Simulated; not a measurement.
# The complex V_F-Pt_Mg in MgF2 (P4_2/mnm) at charge 0, part 2 of 2

How does the lattice of MgF2 (P4_2/mnm) respond to V_F-Pt_Mg at charge 0, and which states lie at the filling edge? The model is a cell of 72 host atoms with 1 site emptied and Pt put on another atom's site.

Plane-wave PAW DFT, PBEsol; relaxation and single points of a defect supercell.

So far: The starting structure; Geometry, PBEsol.

### Step 3. Single point

Level of this step: plane-wave PAW DFT, PBEsol; single point of a neutral defect supercell on the structure relaxed with PBEsol; PAW set soft_1.

Defect states can disperse in a cell of this size, so the energy is taken again at a 2×2×2 shifted mesh, on the relaxed structure. This run also reports how far each state near the gap is spread, and the spin density at the nuclei.

The sampling is now a 2×2×2 shifted mesh.

q0_M1.point/input.yaml reads:

```yaml
crystal:
  checkpoint: "../q0_M1.relax.run"
  host: checkpoint
basis:
  ecutwfc: 420
  xc_grid: 2
hamiltonian:
  xc: pbesol
  pseudopotentials: { kind: paw, paw: { folder: soft_1 }, xc_functional: pbe }
kpoints:
  mp_grid: { grid: [2, 2, 2], shift: [0.5, 0.5, 0.5] }
magnetization:
  spin_polarized: true
  initial_magnetization: 1
  spin_locking: { lock_magnetization: hard }
scf:
  occupations: { method: fermi_dirac, width: 0.01 }
  max_iter: 80
output:
  forces: true
  eigenvalues: true
  charged_corrections:
    epsilon: [2.03, 2.03, 2.06]
    static_epsilon: [5.73, 5.73, 4.84]
    defect_position: [0.325866, 0.674134, 0.5]
  eigenstates: { localisation: true }
  populations: true
  efg: {}
checkpoint:
  read: "../q0_M1.relax.run"
  write: "../q0_M1.point.run"
  compress: false
  write_wavefunctions: false
  write_every: 100000
```

Command:

```bash
$ dft run input.yaml --threads 4 --pin off --max-ram 15073MiB --backend cpu --events-out ev --progress --plain --runs-dir out
```

Numbers of over 12 decimals in the logs are rounded to 6 here.

Log:

```text
[...]
crystal.checkpoint: the structure is that of <dir>, a `relax` run, at its step 7: its result, under pbesol at a charge of 0 e; 71 atoms read, 0 with a starting moment; crystal.structure_sha256 for this input is
Pt: output.efg is read without spin–orbit coupling, which moves field gradients at and beside such atoms by some per cent and up to a factor of two; PAW files take it under magnetization.noncollinear and magnetization.spin_orbit
[...]
Crystal: 71 atoms, lattice volume = 791.292 Å³
Basis set: ecut = 420 eV, 15483 PW (Γ), exchange–correlation on 128×128×128 points (8 copies of the dense FFT grid, shifted against one another)
Bands: 360, of which v1, the nominal top of the filled ones, is band 289 counted from 1 (288 counted from 0)
Symmetry: 1 space group operations
[...]
k-points: 4 of 8 (time reversal used)
[...]
Stability of the state it starts from, as read at its close in the collinear treatment: not read negative (Ritz values of 1 − χ₀K, real part plus size of imaginary part, from 1.1 to 2.1, by its mixing steps under no symmetry); [...]
Starting moments: Σ|m| = 1 μB on 71 of 71 sites; this step starts from the density that it was given
[...]
iter 1 solved again at ethr=2.72e-8 eV; its pass at ethr=3.10e-3 eV (dr2=1.57e-4 eV) is discarded
[...]
SCF iter   5: F=-94093.172957 eV  HF=-94093.172957 eV  |F-HF|=1.40e-9  |Δ(HF+E_count)|=   1.98e-9  Δρ=4.55e-7 (↑4.55e-7 ↓4.52e-7)  dr2=4.31e-9  dr2_m=5.62e-11  M=1.000 μB ∫|m|=1.149 μB  ethr=3.25e-12  ⟨swp⟩=3.2  Hψ=6680  notcnv=0
SCF 1 converged in 5 iterations: F = -94093.172957 eV  dr2 = 4.31e-9
[...]
SCF converged after 5 iterations
Magnetization: 1.0000 μB (289.0000 up, 288.0000 down)
Absolute magnetization: 1.1491 μB (∫|ρ↑−ρ↓|, with the PAW one-centre terms)
[...]
Per-site moments (μB) at R_I (Å): [(-3.82011761156137e-6, 0.818685), (-2.7454216169683866e-6, 0.818274), (3.8027000442743173e-6, 0.823916), [... 68 left out ...]
Free energy (F): -94093.172957 eV
[...]
Internal energy: -94093.172957 eV  (E = F + TS)
E sigma→0 (E₀):  -94093.172957 eV
Fermi energy:    6.713966 (↑ 7.009063, ↓ 6.307670) eV
[...]
--- Forces (eV/Å), atoms counted from 1 ---
  atom   1  Mg     0.00281120     0.00296903     0.00040835
  atom   2  Mg    -0.00585933     0.00433715     0.00076714
  [... 16 atoms left out ...]
  atom  19  Mg    -0.00404237    -0.00015471    -0.00194282
  [... 5 atoms left out ...]
  atom  25  Pt     0.00790570    -0.00767368     0.00088069
  [... 1 atom left out ...]
  atom  27  F      0.00080600    -0.00242705     0.00271272
  atom  28  F     -0.00695393    -0.00238729    -0.00896273
  atom  29  F     -0.00433458     0.00437872     0.00006019
  atom  30  Mg    -0.00015474     0.00129919     0.00553899
  [... 1 atom left out ...]
  atom  32  F      0.00266523     0.00648027     0.00703449
  [... 1 atom left out ...]
  atom  34  F      0.00347924    -0.00172425    -0.00411289
  [... 26 atoms left out ...]
  atom  61  Mg    -0.01169423     0.01205036     0.00636099
  [... 5 atoms left out ...]
  atom  67  Mg    -0.01443476     0.01301321    -0.00829040
  [... 4 atoms left out ...]
  max |Σ_I F_I| component: 1.04e-5 eV/Å
--- PAW observables at the nuclei: V_zz in 10²¹ V/m², potentials from the cell's mean, atoms counted from 1 ---
  [... 36 lines on atoms farther from the defect left out ...]
  atom  19  Mg V_zz =    -0.389553   η = 0.5816   by run symmetry: allowed
            electrostatic potential = -1100.483646 V   contact ρ = 7790.636796 e/Å³   contact ρ_s (e/Å³): all electrons -0.008834, valence -0.008288
  [... 10 lines on atoms farther from the defect left out ...]
  atom  25  Pt V_zz =    -7.324947   η = 0.8011   by run symmetry: allowed
[...]
atom  27  F  V_zz =    +8.974113   η = 0.9318   by run symmetry: allowed
[...]
atom  28  F  V_zz =    -8.363115   η = 0.9872   by run symmetry: allowed
[...]
atom  29  F  V_zz =    -4.045941   η = 0.3382   by run symmetry: allowed
[...]
atom  30  Mg V_zz =    -0.389007   η = 0.5761   by run symmetry: allowed
[...]
atom  32  F  V_zz =    -8.360182   η = 0.9868   by run symmetry: allowed
[...]
atom  34  F  V_zz =    +8.970946   η = 0.9322   by run symmetry: allowed
[...]
atom  61  Mg V_zz =    +1.682960   η = 0.0574   by run symmetry: allowed
[...]
atom  67  Mg V_zz =    +1.681547   η = 0.0556   by run symmetry: allowed
[...]
--- Band table (eV; the first three rows and the last of 8) ---
[...]
[... further k-points left out ...]
--- Löwdin populations: 71 sites ---
  site symbol       q [e]    m [muB]
     0     Mg      8.3443     0.0000
     1     Mg      8.3445    -0.0000
  [... 16 atoms left out ...]
    18     Mg      8.3443    -0.0004
  [... 5 atoms left out ...]
    24     Pt     17.4466     0.7970
  [... 1 atom left out ...]
    26      F      7.6704     0.0521
    27      F      7.6778     0.0584
    28      F      7.7792     0.0002
    29     Mg      8.3443    -0.0004
  [... 1 atom left out ...]
    31      F      7.6779     0.0584
  [... 1 atom left out ...]
    33      F      7.6704     0.0521
  [... 26 atoms left out ...]
    60     Mg      8.3792    -0.0070
  [... 5 atoms left out ...]
    66     Mg      8.3791    -0.0070
  [... 4 atoms left out ...]
  spilling = 0.004341 (of n_electrons = 577.000000)
```

Elapsed: 2.7 min, on 4 threads of Arm Neoverse V2, shared host; peak memory 5.4 GiB; 11 min of CPU time.

Under PBEsol at a 2×2×2 shifted mesh the largest force component on this structure is 0.01 eV/Å.

States next to the filling edge at the first k-point, on the run's own zero (eigenstates.tsv). The participation number counts the atoms that a state is spread over, of 71; bands count from 0.

```csv
spin,band,energy (eV),occupation,participation,largest share on,share
down,282,2.242,1.00,41.0,F29,0.04
down,283,2.627,1.00,1.7,F29,0.77
down,284,5.024,1.00,1.5,Pt25,0.82
down,285,5.132,1.00,1.9,Pt25,0.73
down,286,5.166,1.00,1.5,Pt25,0.80
down,287,5.337,1.00,1.4,Pt25,0.85
down,288,7.279,0.00,1.9,Pt25,0.71
down,289,8.095,0.00,5.1,Pt25,0.41
down,290,10.107,0.00,66.7,Pt25,0.03
down,291,10.679,0.00,32.0,Pt25,0.10
down,292,11.057,0.00,56.8,F22,0.03
up,283,2.625,1.00,1.7,F29,0.77
up,284,4.728,1.00,1.5,Pt25,0.82
up,285,4.860,1.00,1.6,Pt25,0.80
up,286,4.947,1.00,1.8,Pt25,0.74
up,287,5.015,1.00,1.4,Pt25,0.85
up,288,6.149,1.00,2.1,Pt25,0.67
up,289,7.870,0.00,5.4,Pt25,0.40
up,290,10.103,0.00,66.9,Pt25,0.03
up,291,10.656,0.00,30.4,Pt25,0.10
up,292,11.055,0.00,56.9,F22,0.03
up,293,11.550,0.00,50.2,F39,0.04
```

Under PBEsol at the first k-point of a 2×2×2 shifted mesh, the highest filled state is spin up, spread over 2 of 71 atoms, and the lowest empty one, 1.13 eV above it, is spin down, spread over 2 of 71 atoms.

Löwdin populations of the atoms near the centre, and their excess over far atoms of the same element, which can also hold differences between inequivalent host sites (the log counts sites from 0):

```csv
atom,distance from the centre (Å),electrons,excess
Pt25,0.47,17.447,-
F34,2.27,7.670,-0.106
F27,2.28,7.670,-0.106
F28,2.29,7.678,-0.099
F32,2.30,7.678,-0.098
Mg61,2.73,8.379,0.035
Mg67,2.73,8.379,0.035
F29,3.10,7.779,0.003
```

The largest moments in the atoms' spheres: Pt25 0.69, F28 0.05, F32 0.05, F27 0.05, F34 0.05, F47 0.00 μB.

Isotropic hyperfine couplings from the contact spin densities (Fermi contact term with core polarisation, no dipolar part), the largest:

```csv
atom,isotope,distance from the centre (Å),contact spin density (e/Å³),A (MHz)
Pt25,195Pt,0.47,-17.7,-2556.7
F28,19F,2.29,0.640,399.3
F32,19F,2.30,0.640,399.1
F27,19F,2.28,0.559,348.6
F34,19F,2.27,0.559,348.4
F47,19F,3.41,-0.0217,-13.6
F15,19F,3.34,-0.0128,-8.0
F64,19F,3.35,-0.0128,-8.0
F9,19F,3.34,-0.0119,-7.4
F70,19F,3.35,-0.0119,-7.4
```

From the caveats of place-levels on the PBEsol run of this state at a 2×2×2 shifted mesh, each cut to its opening words:

- charge 0 (1 μB): its displacements don't fall off away from the defect: farther atoms stand 0.035 Å off the host's places
- charge 0 (1 μB): flagged: stability check not made

### Step 4. Outcome

| Property | Result |
| --- | --- |
| charge | 0 |
| total moment | 1.00 μB, locked in the input |
| energy gained in the first finished relaxation of this state as set up | 3.24 eV, from the randomly displaced start |
| largest displacement from the ideal sites | 0.52 Å |
| atoms nearest to the centre | Pt 0.47, F 2.27, F 2.28, F 2.29, F 2.30, Mg 2.73, Mg 2.73 Å |
| highest filled state at the first k-point | spin up, spread over 2 of 71 atoms |
| lowest empty state at the first k-point | 1.13 eV above it, spin down, spread over 2 of 71 atoms |
| largest moment in an atom's sphere | 0.69 μB on Pt25 |
| largest contact hyperfine coupling | -2557 MHz (195Pt, Pt25) |

What this shows: At charge 0 the cell relaxes by 3.24 eV from its start (a figure that depends in part on that start) in its first finished relaxation; after the last one (PBEsol) atoms stand up to 0.52 Å from the ideal sites; at the first k-point the highest filled state is spread over 2 of 71 atoms and the lowest empty one lies 1.13 eV above it. place-levels (PBEsol) holds charge 0 at 1 μB, and puts (+1/0) at 3.64 eV and (0/−1) at 4.62 eV above the valence top, with a gap of 6.89 eV. The energy fell by 3.239 eV from the randomly displaced start; against the sites as typed, Pt25 ends farthest off, by 0.52 Å, once the mean shift is taken out. What this leaves open: PBEsol makes the gap too small and tends to spread out bound carriers; spin–orbit coupling, which can matter with heavy atoms, is left out.

[Logs are printed without paths, hosts, clocks, repeated set-up lines and the standing remarks that a program may print on its own settings, such as how far it seeks lower states.]

[Hosts, paths, dates, database ids (printed as entryN), source tags and the programs' standing remarks are cut or masked in the printed files.]

[A defect's name tells the site on which it was built; relaxed atoms can leave that site.]

[For some hosts the program warned that the k-mesh of the response run may be too coarse for force constants and the static dielectric constant; such warnings are not shown here.]
